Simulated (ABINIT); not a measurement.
# A GW chain in ABINIT: KIO3 (R3c), part 3 of 3

Wanted: ground state, empty states, screening and self-energy for KIO3 (R3c).

ABINIT 10.8.3; PBEsol and many-body steps on it, plane waves. Known limits of the many-body steps: not at the basis limit; no spin-orbit coupling; coarse k mesh.

So far. Step 4 (Empty states on the mesh, 2×2×2 mesh, 214 bands): On this mesh the gap is 2.808 eV. Step 5 (Screening, 2×2×2 mesh, 196 bands, screening to 130.6 eV): Local fields lower ε∞ by 16 %. On a Γ-centred mesh this coarse the value itself is usually too large, while a short band sum pulls it down.

## 6. Self-energy, 2×2×2 mesh, 196 bands, screening to 130.6 eV

The self-energy is evaluated for the states that the input lists, and the levels follow from it, in one-shot runs by the linearised quasiparticle equation.

This step: G0W0 on PBEsol, plane waves, norm-conserving pseudopotentials.

run.abi

```
acell 3*1.0 Angstrom
rprim 
  3.140576631896 1.813212763813 5.136469555108
  -3.140576631896 1.813212763813 5.136469555108
  0.000000000000 -3.626425527694 5.136469555084
ntypat 3
znucl 19 53 8
natom 10
typat 1 1 2 2 3 3 3 3 3 3
xred 
  0.245790140000 0.245790140000 0.245790140000
  0.745790140000 0.745790140000 0.745790140000
  0.995903270000 0.995903270000 0.995903270000
  0.495903270000 0.495903270000 0.495903270000
  0.227187760000 0.740064830000 0.853433150000
  0.853433150000 0.227187760000 0.740064830000
  0.740064830000 0.853433150000 0.227187760000
  0.727187760000 0.353433150000 0.240064830000
  0.240064830000 0.727187760000 0.353433150000
  0.353433150000 0.240064830000 0.727187760000
pp_dirpath "pseudos"
pseudos "K.upf, I.upf, O.upf"
ecut 36
ngkpt 2 2 2
nshiftk 1
shiftk 0 0 0
kptopt 1
chksymbreak 0
istwfk *1
occopt 1
irdwfk 1
optdriver 4
nband 196
gwcalctyp 0
ecutsigx 36
symsigma 1
nkptgw 1
kptgw 
  0.0000000000 0.0000000000 0.0000000000
bdgw 
  33 36
ecuteps 4.8
irdscr 1
ppmodel 1
indata_prefix "in"
outdata_prefix "out"
tmpdata_prefix "tmp"
```

Launch:

```console
$ OMP_NUM_THREADS=1 mpirun -n 8 abinit run.abi > log
```

Numbers of over 12 decimals in the logs are rounded to 6 here.

What it wrote:

```text
.Version 10.8.3 of ABINIT. v10.8.2 released Aug 2026.

 Symmetries : space group R3 c (#161); Bravais hR (rhombohedral)
[... echo of the input left out ...]
== DATASET  1 ==================================================================
-   mpi_nproc: 8, omp_nthreads: 1 (-1 if OMP is not activated)

--- !DatasetInfo
iteration_state: {dtset: 1, }
dimensions: {natom: 10, nkpt: 4, mband: 196, nsppol: 1, nspinor: 1, nspden: 1, mpw: 12262, }
cutoff_energies: {ecut:  36.0, pawecutdg:  -1.0, }
electrons: {nelect:   6.80000000E+01, charge:   0.00000000E+00, occopt:   1.00000000E+00, tsmear:   1.00000000E-02, }

 SIGMA: Calculation of the GW corrections

 Based on a program developped by R.W. Godby, V. Olevano, G. Onida, and L. Reining.
 Incorporated in ABINIT by V. Olevano, G.-M. Rignanese, and M. Torrent.
.Using double precision arithmetic ; gwpc =  8

[... cell and pseudopotentials left out ...]
--------------------------------------------------------------------------------

 ==== K-mesh for the wavefunctions ====
 Number of points in the irreducible wedge :     4
[... list of points left out ...]
 Together with  6 symmetry operations and time-reversal symmetry
 yields     8 points in the full Brillouin Zone.

 ==== Q-mesh for screening function ====
 Number of points in the irreducible wedge :     4
[... list of points left out ...]
 Together with  6 symmetry operations and time-reversal symmetry
 yields     8 points in the full Brillouin Zone.

 vcoul_init : cutoff-mode = AUXILIARY_FUNCTION
 q-points for optical limit:   1
     1)      0.000010    0.000020    0.000030
 setmesh: FFT mesh size selected  =    72x   72x   72
          total number of points  =       373248

 Number of electrons calculated from density =   68.0000; Expected =   68.0000
 average of density, n =  0.057417
 r_s =    1.6080
 omega_plasma =   23.1140 [eV]

 === KS Band Gaps ===
  >>>> For spin  1
   Minimum direct gap =   2.8085 [eV], located at k-point      :   0.0000  0.0000  0.0000
   Fundamental gap    =   2.8085 [eV], Top of valence bands at :   0.0000  0.0000  0.0000
                                       Bottom of conduction at :   0.0000  0.0000  0.0000
 SIGMA fundamental parameters:
 PLASMON POLE MODEL  1
 number of plane-waves for SigmaX                12087
 number of plane-waves for SigmaC and W            609
 number of plane-waves for wavefunctions         12087
 number of bands                                   196
 number of independent spin polarizations            1
 number of spinorial components                      1
 number of k-points in IBZ                           4
 number of q-points in IBZ                           4
 number of symmetry operations                       6
 number of k-points in BZ                            8
 number of q-points in BZ                            8
 number of frequencies for dSigma/dE                 9
 frequency step for dSigma/dE [eV]                0.25
 number of omega for Sigma on real axis              0
 max omega for Sigma on real axis  [eV]           0.00
 zcut for avoiding poles [eV]                     0.10

 EPSILON^-1 parameters (SCR file):
 dimension of the eps^-1 matrix on file            609
 dimension of the eps^-1 matrix used               609
 number of plane-waves for wavefunctions         12087
 number of bands                                   196
 number of q-points in IBZ                           4
 number of frequencies                               2
 number of real frequencies                          1
 number of imag frequencies                          1

 matrix elements of self-energy operator (all in [eV])

 Perturbative Calculation

--- !SelfEnergy_ee
iteration_state: {dtset: 1, }
kpoint     : [   0.000,    0.000,    0.000, ]
spin       : 1
KS_gap     :    2.808
QP_gap     :    4.475
Delta_QP_KS:    1.666
data: !SigmaeeData |
     Band     E0 <VxcDFT>   SigX SigC(E0)      Z dSigC/dE  Sig(E)    E-E0       E
       33   1.623 -19.327 -24.481   4.763   0.768  -0.303 -19.628  -0.300   1.323
       34   2.196 -17.146 -20.346   2.852   0.794  -0.260 -17.423  -0.277   1.918
       35   5.004 -13.758  -9.874  -2.190   0.820  -0.219 -12.368   1.389   6.393
       36   5.004 -13.758  -9.874  -2.190   0.820  -0.219 -12.368   1.389   6.393

== END DATASET(S) ==============================================================
================================================================================

 -outvars: echo values of variables after computation  --------
           etotal      0.0000000000E+00
            nband         196
             nkpt           4
          spgroup         161
 [... the other variables as echoed above ...]

 Calculation completed.
```

Wall time 20 s (8 MPI ranks of Arm Neoverse N1, shared host); peak memory 3 GiB.

Numbers from this step:

```yaml
g0w0_gap_on_the_points_computed: 4.475 eV
starting_gap_on_the_mesh: 2.808 eV
k_of_the_valence_top: 0, 0, 0
k_of_the_conduction_bottom: 0, 0, 0
z_at_the_valence_top: 0.794
z_at_the_conduction_bottom: 0.82
least_direct_g0w0_gap_on_the_computed_points: 4.475 eV
```

The gap on the mesh goes from 2.81 eV to 4.47 eV, a correction of +1.67 eV.

Limits: finite bands, cutoff and mesh; no spin-orbit coupling; coarse k mesh. v1 is the top filled band, c1 the lowest empty one. Levels before and after the correction, in eV, zero at the valence-band top of each column:

```
           conduction bottom  valence top
Kohn-Sham               2.81         0.00
     G0W0               4.47         0.00
```

```
             level  energy (eV)
Kohn-Sham     Γ v2       -0.573
Kohn-Sham     Γ v1        0.000
Kohn-Sham  Γ c1-c2        2.808
     G0W0     Γ v2       -0.595
     G0W0     Γ v1        0.000
     G0W0  Γ c1-c2        4.475
```

## 7. Where the time went

Times are wall times on the hardware named with each run, good to a factor of about two.

```
                          step     time  share  memory (GiB)
                  ground state  2.9 min   26 %           1.5
bands along the symmetry lines  2.7 min   24 %           1.0
      empty states on the mesh  2.6 min   23 %          0.59
                     screening  2.6 min   23 %           5.0
                   self-energy     20 s    3 %           3.0
```

## 8. Results

```json
{
 "PBEsol gap": "2.81 eV, direct",
 "G0W0 gap on the mesh": "4.47 eV",
 "GW settings": "2×2×2 mesh, 196 bands, screening to 130.6 eV, Godby-Needs plasmon pole",
 "known limits": "not at the basis limit; no spin-orbit coupling; coarse k mesh"
}
```

**Reading.** G0W0 moves the gap on the mesh from 2.81 eV to 4.47 eV (+1.67 eV), with Z of 0.79 and 0.82 at the edges. Local fields lower the RPA ε∞ on this mesh from 4.09 to 3.44; a Γ-centred mesh this coarse tends to raise both, most where the direct gap is narrow, while a short band sum lowers them. Only 1 of the mesh's irreducible points was corrected, so a valley elsewhere could overtake. Bands and cutoff are finite, so the gap is not at the basis limit. The miss can reach some tenths of an eV and take either sign; the mesh is an error of its own. In the G0W0 run levels were corrected at 1 k point alone, so a gap called «on the mesh» is the least over those, and an edge elsewhere would be missed. The 2×2×2 mesh is coarse for this cell, which bears on the long-range parts of exchange and screening. The many-body steps are scalar-relativistic: spin-orbit coupling is not in them.

[Paths, hosts, dates, memory and timing lines, banners, echoed tables and standing remarks are left out of the program output.]

[Logs are printed without paths, hosts, clocks, repeated set-up lines and the standing remarks that a program may print on its own settings, such as how far it seeks lower states.]

[Runs of the session that timed out or met a known fault of the program may be left out.]

[Hosts, paths, dates, database ids (printed as entryN), source tags and the programs' standing remarks are cut or masked in the printed files.]

[G0W0 gaps are taken among the corrected bands and points alone; a level outside them can change the order at an edge.]

[Where the unnamed code stands beside ABINIT at settings called matched, ABINIT's density can come from a denser mesh and the files from another edition; pairs whose starting gaps differed by over 0.03 eV were left out, so agreement reads better than it is.]
